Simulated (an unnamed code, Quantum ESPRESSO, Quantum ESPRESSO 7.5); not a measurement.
# Fe(100), 7 layers: vacuum level and surface dipole

Wanted: work functions and the surface dipole of Fe(100), 7 layers at several levels, with their cost.

Method: plane-wave DFT, PBE, GBRV ultrasoft pseudopotentials (geometry and cross-check by the unnamed code with PAW datasets; geometry under PBE), in Quantum ESPRESSO 7.5.

**Measured values to reproduce.**

For Fe (clean (100) face), “Anisotropic work function of elemental crystals” (2019, arxiv:1902.07811) quotes earlier work: work function (clean (100) face) 4.75 eV.

## 1. Set-up

The cell holds 7 atoms: 7 Fe. Its edges and angles: a = 2.870 Å, b = 2.870 Å, c = 24.610 Å, α = 90.0°, β = 90.0°, γ = 90.0°. It derives from Fe. Vacuum lies along c.

## 2. Geometry from the unnamed code

A relaxation in the unnamed code fixes the structure of this slab for the runs on it.

File input.yaml:

```yaml
crystal:
  lattice:
    - [2.87, 0.0, 0.0]
    - [0.0, 2.87, 0.0]
    - [0.0, 0.0, 24.61]
  atoms:
    - { symbol: Fe, position: [0.0, 0.0, 0.3250711093], spin: 2.5 }
    - { symbol: Fe, position: [0.5, 0.5, 0.3833807395], spin: 2.5 }
    - { symbol: Fe, position: [0.0, 0.0, 0.4416903698], spin: 2.5 }
    - { symbol: Fe, position: [0.5, 0.5, 0.5], spin: 2.5 }
    - { symbol: Fe, position: [0.0, 0.0, 0.5583096302], spin: 2.5 }
    - { symbol: Fe, position: [0.5, 0.5, 0.6166192605], spin: 2.5 }
    - { symbol: Fe, position: [0.0, 0.0, 0.6749288907], spin: 2.5 }
magnetization:
  spin_polarized: true
kpoints:
  mp_grid: { grid: [8, 8, 1] }
hamiltonian:
  xc: pbe
scf:
  occupations: { method: fermi_dirac, width: 0.1 }
  convergence: { dr2_threshold: 1.0e-08 }
efield:
  axis: 3
  dipole_correction: true
  ramp_position: 0.97
  ramp_width: 0.04
relax:
  f_tol: 0.01
  constraints: [{ sites: [2, 3, 4] }]
output:
  write_potential: true
  write_density: true
  volumetric_format: npy
```

Command:

```sh
> dft run input.yaml --threads 4 --pin off --max-ram 16384MiB --backend cpu --events-out ev --progress --plain --runs-dir out
```

Numbers of over 12 decimals in the logs are rounded to 6 here.

Output:

```text
Engine: dft, aarch64-unknown-linux-gnu
Pseudopotentials: kind: paw
Pseudopotential: Fe, paw, valence charge 16, recommended cutoff 420 eV (normal), Fe.paw
Functional definition: PBE
  parameter kappa = 0.804
  parameter beta = 0.066725
  exchange = pbe_x(kappa = kappa, mu = beta*pi^2/3)
  correlation = pbe_c(beta = beta)
Crystal: 7 atoms, lattice volume = 202.710 Å³
Basis set: ecut = 420 eV, 3975 PW (Γ), exchange–correlation on 40×40×360 points (8 copies of the dense FFT grid, shifted against one another)
Bands: 78, of which v1, the nominal top of the filled ones, is band 56 counted from 1 (55 counted from 0)
Symmetry: 8 space group operations
k-points: 15 of 64
Non-local potential: Fe, projectors of the file, l = 0: 3, l = 1: 2, l = 2: 3, l = 3: 1
PAW form: soft (Blöchl's): semilocal exchange-correlation on the pseudo side does not see the compensation charge
PAW one-centre angular grid: Fe, 590 points (default); XC on 64 Gauss nodes
Initial density: superposition of atomic densities (neutral atoms: chi_scale 0, normalization atom)
Starting moments: Σ|m| = 17.5 μB on 7 of 7 sites
Initial wavefunctions: pseudopotential atomic-orbital guess
Functional: x = pbe(κ = 0.804, μ = 0.219515), c = pbe(β = 0.066725)
SCF iter   1: F=—  HF=-31359.893144 eV  |F-HF|=—  |Δ(HF+E_count)|=         —  Δρ=5.07e-2 (↑2.01e-2 ↓5.07e-2)  dr2=2.13e1  dr2_m=1.30e0  M=17.212 μB ∫|m|=17.422 μB  β_m=1.00  ethr=3.10e-3  p=-0.000 e·Å  D=-1.09e-5 V/Å  ΔV_dip=0.00 eV  dr2_dipole=2.34e-7  V_vac-E_F(+/−)=7.52/7.52 eV  ⟨swp⟩=9.2  Hψ=11269  notcnv=0  defer=51
Mixer restart at iter 1: flushing history
efield: sawtooth ramp at fractional position 0.9700 (set: `efield.ramp_position`, or a place that a band, a saddle search or an elastic batch's reference lends), width 0.0400; the density the first Hamiltonian is built on has a dipole p = -0.000 e·Å; the dipole correction subtracts the counter field D = -1.09e-5 V/Å, which shifts the + side's vacuum level by +0.00 eV against the − side's; the planar-averaged density in the ramp window peaks in size at 2.0e-5 e/Å³
preconditioner: auto → LDOS  [metal: Δε(μ)=0.005 eV  Ē_g=6.557 eV  σ=0.100 eV  W_gap=0.01  n_scr=54 (ndim 8)  ℏωp=19.5 eV  f_vac=0.520  D(μ)=9.07/eV (n_scr^D=82)]
spin=Collinear: LDOS preconditioning applied to the charge; magnetization (m = ρ↑ − ρ↓) channel mixes plain (no charge-response kernel on spin).
SCF iter   2: F=—  HF=-31357.217292 eV  |F-HF|=—  |Δ(HF+E_count)|=    2.68e0  Δρ=1.46e-2 (↑1.46e-2 ↓1.23e-2)  dr2=3.56e0  dr2_m=1.65e-1  M=17.434 μB ∫|m|=18.017 μB  β_m=0.35  ethr=3.10e-3  p=0.000 e·Å  D=6.88e-5 V/Å  ΔV_dip=-0.00 eV  dr2_dipole=3.22e-7  V_vac-E_F(+/−)=5.74/5.74 eV  ⟨swp⟩=3.0  Hψ=4384  notcnv=0  defer=146
density mixer auto → msr1: a metal under ldos (density of states about μ 2.83 of a free-electron gas's, 54 screened modes)
SCF iter   3: F=—  HF=-31359.097362 eV  |F-HF|=—  |Δ(HF+E_count)|=    1.88e0  Δρ=7.39e-3 (↑7.39e-3 ↓4.79e-3)  dr2=3.26e-1  dr2_m=3.00e-2  M=17.397 μB ∫|m|=18.139 μB  β_m=0.44  ethr=3.10e-3  p=0.000 e·Å  D=1.15e-4 V/Å  ΔV_dip=-0.00 eV  dr2_dipole=1.82e-6  V_vac-E_F(+/−)=4.60/4.60 eV  ⟨swp⟩=2.4  Hψ=3140  notcnv=0  defer=136
SCF iter   4: F=—  HF=-31360.425270 eV  |F-HF|=—  |Δ(HF+E_count)|=    1.33e0  Δρ=4.35e-3 (↑4.35e-3 ↓3.13e-3)  dr2=3.35e-2  dr2_m=1.68e-2  M=17.454 μB ∫|m|=18.296 μB  β_m=0.65  ethr=2.91e-4  p=0.000 e·Å  D=1.14e-4 V/Å  ΔV_dip=-0.00 eV  dr2_dipole=2.03e-6  V_vac-E_F(+/−)=4.00/4.00 eV  ⟨swp⟩=3.0  Hψ=4051  notcnv=0  defer=128
SCF iter   5: F=—  HF=-31360.833453 eV  |F-HF|=—  |Δ(HF+E_count)|=         —  Δρ=5.07e-3 (↑5.07e-3 ↓3.79e-3)  dr2=4.60e-2  dr2_m=3.27e-2  M=17.737 μB ∫|m|=18.598 μB  β_m=0.65  ethr=2.99e-5  p=0.000 e·Å  D=2.46e-5 V/Å  ΔV_dip=-0.00 eV  dr2_dipole=1.68e-7  V_vac-E_F(+/−)=3.91/3.91 eV  ⟨swp⟩=2.7  Hψ=5006  notcnv=0  defer=125
SCF iter   6: F=—  HF=-31360.840235 eV  |F-HF|=—  |Δ(HF+E_count)|=   6.78e-3  Δρ=1.65e-3 (↑1.65e-3 ↓1.19e-3)  dr2=7.51e-3  dr2_m=1.40e-3  M=17.700 μB ∫|m|=18.588 μB  β_m=0.64  ethr=2.99e-5  p=-0.000 e·Å  D=-5.24e-6 V/Å  ΔV_dip=0.00 eV  dr2_dipole=2.86e-8  V_vac-E_F(+/−)=3.81/3.81 eV  ⟨swp⟩=2.4  Hψ=4252  notcnv=0  defer=123
SCF iter   7: F=—  HF=-31360.842349 eV  |F-HF|=—  |Δ(HF+E_count)|=   2.11e-3  Δρ=1.34e-3 (↑1.34e-3 ↓5.87e-4)  dr2=3.07e-3  dr2_m=1.16e-3  M=17.720 μB ∫|m|=18.608 μB  β_m=0.58  ethr=6.70e-6  p=0.000 e·Å  D=3.71e-6 V/Å  ΔV_dip=-0.00 eV  dr2_dipole=1.22e-8  V_vac-E_F(+/−)=3.83/3.83 eV  ⟨swp⟩=2.9  Hψ=4900  notcnv=0  defer=121
SCF iter   8: F=—  HF=-31360.841561 eV  |F-HF|=—  |Δ(HF+E_count)|=   7.88e-4  Δρ=6.09e-4 (↑6.09e-4 ↓4.48e-4)  dr2=4.37e-4  dr2_m=4.31e-4  M=17.726 μB ∫|m|=18.614 μB  β_m=0.76  ethr=2.74e-6  p=0.000 e·Å  D=2.03e-7 V/Å  ΔV_dip=-0.00 eV  dr2_dipole=7.02e-9  V_vac-E_F(+/−)=3.83/3.83 eV  ⟨swp⟩=2.1  Hψ=3082  notcnv=0  defer=121
SCF iter   9: F=—  HF=-31360.841504 eV  |F-HF|=—  |Δ(HF+E_count)|=   5.73e-5  Δρ=2.05e-4 (↑2.05e-4 ↓1.30e-4)  dr2=3.16e-5  dr2_m=4.37e-5  M=17.729 μB ∫|m|=18.619 μB  β_m=0.79  ethr=3.90e-7  p=-0.000 e·Å  D=-4.36e-6 V/Å  ΔV_dip=0.00 eV  dr2_dipole=6.97e-10  V_vac-E_F(+/−)=3.85/3.85 eV  ⟨swp⟩=2.7  Hψ=4178  notcnv=0  defer=121
SCF iter  10: F=—  HF=-31360.841496 eV  |F-HF|=—  |Δ(HF+E_count)|=   7.57e-6  Δρ=5.38e-5 (↑4.79e-5 ↓5.38e-5)  dr2=1.31e-5  dr2_m=8.20e-7  M=17.732 μB ∫|m|=18.622 μB  β_m=0.75  ethr=2.82e-8  p=-0.000 e·Å  D=-5.46e-6 V/Å  ΔV_dip=0.00 eV  dr2_dipole=3.55e-9  V_vac-E_F(+/−)=3.85/3.85 eV  ⟨swp⟩=2.3  Hψ=4164  notcnv=0  defer=121
SCF iter  11: F=—  HF=-31360.841500 eV  |F-HF|=—  |Δ(HF+E_count)|=   3.55e-6  Δρ=8.99e-5 (↑8.99e-5 ↓2.74e-5)  dr2=1.52e-5  dr2_m=2.95e-6  M=17.735 μB ∫|m|=18.625 μB  β_m=0.56  ethr=1.17e-8  p=-0.000 e·Å  D=-4.95e-6 V/Å  ΔV_dip=0.00 eV  dr2_dipole=3.68e-9  V_vac-E_F(+/−)=3.85/3.85 eV  ⟨swp⟩=2.5  Hψ=4024  notcnv=0  defer=121
SCF iter  12: F=—  HF=-31360.841494 eV  |F-HF|=—  |Δ(HF+E_count)|=   5.20e-6  Δρ=2.02e-5 (↑2.02e-5 ↓7.08e-6)  dr2=5.83e-7  dr2_m=2.51e-7  M=17.733 μB ∫|m|=18.623 μB  β_m=0.75  ethr=1.17e-8  p=-0.000 e·Å  D=-5.03e-6 V/Å  ΔV_dip=0.00 eV  dr2_dipole=5.59e-11  V_vac-E_F(+/−)=3.85/3.85 eV  ⟨swp⟩=2.4  Hψ=3578  notcnv=0  defer=121
SCF iter  13: F=—  HF=-31360.841494 eV  |F-HF|=—  |Δ(HF+E_count)|=   2.20e-8  Δρ=9.66e-6 (↑9.66e-6 ↓4.09e-6)  dr2=1.73e-7  dr2_m=4.64e-8  M=17.733 μB ∫|m|=18.623 μB  β_m=0.76  ethr=5.21e-10  p=-0.000 e·Å  D=-4.82e-6 V/Å  ΔV_dip=0.00 eV  dr2_dipole=1.14e-10  V_vac-E_F(+/−)=3.85/3.85 eV  ⟨swp⟩=2.2  Hψ=3922  notcnv=0  defer=121
[...]
efield: sawtooth ramp at fractional position 0.9700 (set: `efield.ramp_position`, or a place that a band, a saddle search or an elastic batch's reference lends), width 0.0400; the density the first Hamiltonian is built on has a dipole p = 0.000 e·Å; the dipole correction subtracts the counter field D = 5.17e-6 V/Å, which shifts the + side's vacuum level by -0.00 eV against the − side's; the planar-averaged density in the ramp window peaks in size at 1.7e-5 e/Å³
preconditioner: auto → LDOS  [metal: Δε(μ)=0.012 eV  Ē_g=6.123 eV  σ=0.100 eV  W_gap=0.03  n_scr=12 (ndim 8)  ℏωp=19.5 eV  f_vac=0.539  D(μ)=7.45/eV (n_scr^D=64)]
spin=Collinear: LDOS preconditioning applied to the charge; magnetization (m = ρ↑ − ρ↓) channel mixes plain (no charge-response kernel on spin).
SCF iter   2: F=—  HF=-31360.883841 eV  |F-HF|=—  |Δ(HF+E_count)|=   1.13e-4  Δρ=6.69e-5 (↑6.69e-5 ↓6.43e-5)  dr2=3.38e-5  dr2_m=1.12e-6  M=17.537 μB ∫|m|=18.378 μB  β_m=0.32  ethr=1.19e-7  p=0.000 e·Å  D=5.14e-6 V/Å  ΔV_dip=-0.00 eV  dr2_dipole=1.17e-13  V_vac-E_F(+/−)=3.88/3.88 eV  ⟨swp⟩=2.0  Hψ=3893  notcnv=0  defer=139
density mixer auto → msr1: a metal under ldos (density of states about μ 2.61 of a free-electron gas's, 54 screened modes)
SCF iter   3: F=—  HF=-31360.883844 eV  |F-HF|=—  |Δ(HF+E_count)|=   2.78e-6  Δρ=5.52e-5 (↑5.52e-5 ↓3.23e-5)  dr2=1.05e-5  dr2_m=1.27e-6  M=17.537 μB ∫|m|=18.379 μB  β_m=0.62  ethr=3.02e-8  p=0.000 e·Å  D=5.25e-6 V/Å  ΔV_dip=-0.00 eV  dr2_dipole=4.40e-12  V_vac-E_F(+/−)=3.88/3.88 eV  ⟨swp⟩=1.6  Hψ=2546  notcnv=0  defer=139
SCF iter   4: F=—  HF=-31360.883854 eV  |F-HF|=—  |Δ(HF+E_count)|=   1.07e-5  Δρ=2.52e-5 (↑2.52e-5 ↓1.82e-5)  dr2=1.65e-6  dr2_m=6.75e-7  M=17.538 μB ∫|m|=18.380 μB  β_m=0.81  ethr=9.36e-9  p=0.000 e·Å  D=5.33e-6 V/Å  ΔV_dip=-0.00 eV  dr2_dipole=2.24e-15  V_vac-E_F(+/−)=3.87/3.87 eV  ⟨swp⟩=2.2  Hψ=3543  notcnv=0  defer=139
SCF iter   5: F=—  HF=-31360.883857 eV  |F-HF|=—  |Δ(HF+E_count)|=   2.42e-6  Δρ=2.11e-5 (↑2.11e-5 ↓1.25e-5)  dr2=1.45e-6  dr2_m=1.99e-7  M=17.539 μB ∫|m|=18.380 μB  β_m=0.72  ethr=1.47e-9  p=0.000 e·Å  D=5.55e-6 V/Å  ΔV_dip=-0.00 eV  dr2_dipole=6.18e-12  V_vac-E_F(+/−)=3.87/3.87 eV  ⟨swp⟩=2.6  Hψ=4246  notcnv=0  defer=138
SCF iter   6: F=—  HF=-31360.883856 eV  |F-HF|=—  |Δ(HF+E_count)|=   2.47e-7  Δρ=5.80e-6 (↑5.80e-6 ↓4.00e-6)  dr2=1.09e-7  dr2_m=9.03e-9  M=17.538 μB ∫|m|=18.380 μB  β_m=0.66  ethr=1.30e-9  p=0.000 e·Å  D=5.51e-6 V/Å  ΔV_dip=-0.00 eV  dr2_dipole=6.93e-12  V_vac-E_F(+/−)=3.87/3.87 eV  ⟨swp⟩=2.5  Hψ=3754  notcnv=0  defer=138
SCF iter   7: F=—  HF=-31360.883856 eV  |F-HF|=—  |Δ(HF+E_count)|=   5.06e-9  Δρ=3.65e-6 (↑3.65e-6 ↓1.82e-6)  dr2=3.31e-8  dr2_m=1.12e-8  M=17.538 μB ∫|m|=18.380 μB  β_m=0.64  ethr=9.70e-11  p=0.000 e·Å  D=5.50e-6 V/Å  ΔV_dip=-0.00 eV  dr2_dipole=5.08e-12  V_vac-E_F(+/−)=3.87/3.87 eV  ⟨swp⟩=2.8  Hψ=4245  notcnv=0  defer=137
SCF iter   8: F=—  HF=-31360.883856 eV  |F-HF|=—  |Δ(HF+E_count)|=   1.16e-8  Δρ=2.17e-6 (↑2.17e-6 ↓9.18e-7)  dr2=6.45e-9  dr2_m=2.90e-9  M=17.538 μB ∫|m|=18.380 μB  β_m=0.55  ethr=2.95e-11  p=0.000 e·Å  D=5.51e-6 V/Å  ΔV_dip=-0.00 eV  dr2_dipole=1.38e-12  V_vac-E_F(+/−)=3.87/3.87 eV  ⟨swp⟩=2.3  Hψ=3280  notcnv=0  defer=137
SCF iter   9: F=-31360.883856 eV  HF=-31360.883856 eV  |F-HF|=2.68e-9  |Δ(HF+E_count)|=  8.19e-10  Δρ=9.19e-7 (↑9.19e-7 ↓4.99e-7)  dr2=4.29e-9  dr2_m=1.37e-10  M=17.538 μB ∫|m|=18.380 μB  ethr=5.76e-12  p=0.000 e·Å  D=5.50e-6 V/Å  ΔV_dip=-0.00 eV  dr2_dipole=6.44e-14  V_vac-E_F(+/−)=3.87/3.87 eV  ⟨swp⟩=6.5  Hψ=13419  notcnv=0
SCF 4 converged in 9 iterations: F = -31360.883856 eV  dr2 = 4.29e-9
relax step   4: F+E_penalty+E_count = -31360.88385639 eV  Δ(F+E_penalty+E_count) = -9.196e-5 eV  max|allowed force component| = 1.947e-4 eV/Å  Δτ_max = 0.0040 Å  (9 SCF iters, accepted)
NSCF: frozen V_eff on 15 k-points
the search or the solves at the SCF's close seem to have found levels that the self-consistency loop had missed (the run counts 1). By its estimate they hold under 1e-12 electrons; where the run keeps them, the occupations were computed again with them
WARN: The output density's exchange-correlation potential varies sharply where the density is thin. Do not read a vacuum level from v_tot or v_xc, or from such a field of the output density. On a cell that repeats whose density bears no net charge and no dipole along the vacuum's axis use v_es (v_loc + v_h of the components); under efield.dipole_correction with no amplitude use v_es + v_field, which holds any externa [...]
SCF converged after 9 iterations
Magnetization: 17.5385 μB (64.7692 up, 47.2308 down)
Absolute magnetization: 18.3809 μB (∫|ρ↑−ρ↓|, with the PAW one-centre terms)
Spin contamination: 0.3182 ħ² per cell (⟨S²⟩ above its minimum at these occupations)
Per-site moments (μB) at R_I (Å): [(2.906303, 1.004807), (2.277364, 1.004807), (2.425512, 1.023849), (2.300931, 1.025266), (2.425512, 1.023849), (2.277365, 1.004807), (2.906303, 1.004807)]
Free energy (F): -31360.883856 eV
Harris-Foulkes:  -31360.883856 eV  (|F-HF|=2.68e-9)
Internal energy: -31360.635600 eV  (E = F + TS)
E sigma→0 (E₀):  -31360.759728 eV
Entropy (-TS):   -0.248256 eV (-35.465 meV/atom)
Fermi energy:    5.085147 eV
Dipole field:    D = 0.000006 V/Å  (p = 0.000007 e·Å, saw-weighted, corrected)
Work function:   Φ+ = 3.8706 eV   Φ− = 3.8707 eV
Levels:          The Fermi level and band energies are counted from a zero that moves with the ramp; work functions are not
--- Per-component energies (eV) ---
  E_band       = -2990.647104
  E_kinetic    = 2440.577648
  E_local      = -218227.404514  (includes V_loc(G=0)·N_el)
  E_nonlocal   = 1545.745435
  E_hartree    = 107205.404991
  E_xc         = -817.693080
  E_vxc        = -1052.330568  (∫ρ·V_xc dr)
  E_paw        = -9573.970044  (= ΣΔE_a)
  E_vpaw       = -2108.053162  (= ΣTr[D̂ρ^β])
  E_aug_tail   = 0.005624  (compensation charges beyond the density's cutoff)
  E_efield     = 0.000000  (sawtooth field / dipole correction)
  E_vefield    = -0.000161  (∫n·V_field dr)
  E_ewald      = 86066.698341
  E_smearing   = -0.248256  (= −TS)
  E_closure    = 0.000000  (closes the sum)
  Σ components = -31360.883856   (vs F -31360.883856, Δ=0.00e0)
--- Forces (eV/Å), atoms counted from 1 ---
  atom   1  Fe     0.00000000     0.00000000     0.00019419
  atom   2  Fe    -0.00000000     0.00000000     0.00010323
  atom   3  Fe     0.00000000     0.00000000     0.29125518
  atom   4  Fe    -0.00000000     0.00000000    -0.00000008
  atom   5  Fe    -0.00000000     0.00000000    -0.29125494
  atom   6  Fe    -0.00000000     0.00000000    -0.00010307
  atom   7  Fe     0.00000000     0.00000000    -0.00019469
  max |Σ_I F_I| component: 1.93e-7 eV/Å
--- Band table (eV; the first three rows and the last of 30) ---
  k-point 0 ↑: bands = [... 52 lower, 3.2158, 3.4181, 3.5627, 3.5627, 3.6709, 3.8165, 4.0437, 4.2331, ... 18 higher]
  k-point 1 ↑: bands = [... 52 lower, 3.4228, 3.4559, 3.5626, 3.5967, 3.8217, 3.9605, 4.0023, 4.0593, ... 18 higher]
  k-point 2 ↑: bands = [... 52 lower, 3.5513, 3.5990, 3.7015, 3.7846, 3.7939, 3.8060, 4.0717, 4.0813, ... 18 higher]
  k-point 14 ↓: bands = [... 52 lower, 6.7806, 6.8404, 6.9259, 6.9265, 6.9902, 6.9903, 6.9903, 7.0118, ... 18 higher]
--- Relaxed structure (4 steps of the walk, 4 accepted, 0 SCFs on fresh bases) ---
  F+E_penalty+E_count = -31360.88385639 eV   max|allowed force component| = 1.947e-4 eV/Å
  atoms:
    - { symbol: Fe, position: [0, 0.0, 0.328878] }
    - { symbol: Fe, position: [0.5, 0.5, 0.383623] }
    - { symbol: Fe, position: [0.0, 0.0, 0.441690] }
    - { symbol: Fe, position: [0.5, 0.5, 0.500000] }
    - { symbol: Fe, position: [0.0, 0.0, 0.5583096302] }
    - { symbol: Fe, position: [0.5, 0.5, 0.616377] }
    - { symbol: Fe, position: [0, 0.0, 0.671122] }
```

Elapsed: 74 s, on 4 threads of Arm Neoverse V1, shared host; peak memory 0.8 GiB.

Relaxation path:

| step | energy less that of the first step (eV) | largest force component (eV/Å) |
| --- | --- | --- |
| 1 | 0.0000 | 0.4533 |
| 2 | -0.0303 | 0.2530 |
| 3 | -0.0423 | 0.0231 |
| 4 | -0.0424 | 0.0002 |

The atoms that moved most (Å):

| atom | dx | dy | dz | length |
| --- | --- | --- | --- | --- |
| Fe1 | 0.000 | 0.000 | 0.094 | 0.094 |
| Fe7 | 0.000 | 0.000 | -0.094 | 0.094 |
| Fe2 | 0.000 | 0.000 | 0.006 | 0.006 |
| Fe6 | 0.000 | 0.000 | -0.006 | 0.006 |

The relaxation lowers the energy by 6 meV an atom. Held were the atoms numbered 3, 4 and 5; the forces quoted are those on the free ones.

Numbers from this step:

```
free energy                     : -31360.8839 eV
energy at zero smearing         : -31360.7597 eV
smearing term TS                : 0.2483 eV
Fermi energy                    : 5.085 eV
magnetization                   : 17.54 μB
absolute magnetization          : 18.38 μB
site moments                    : 2.906, 2.277, 2.426, 2.301, 2.426, 2.277, 2.906 μB
symmetry operations             : 8
work function of the upper face : 3.871 eV
work function of the lower face : 3.871 eV
dipole along the normal         : 6.55e-6 e·Å
```

(Continued in part 2 of 7.)

[Logs are printed without paths, hosts, clocks, repeated set-up lines and the standing remarks that a program may print on its own settings, such as how far it seeks lower states.]

[Hosts, paths, dates, database ids (printed as entryN), source tags and the programs' standing remarks are cut or masked in the printed files.]

[Maps of the electrostatic potential energy from the unnamed code leave out the sawtooth potential of an applied field or a dipole correction, so their vacuum need not be flat; planar profiles and work functions include it.]
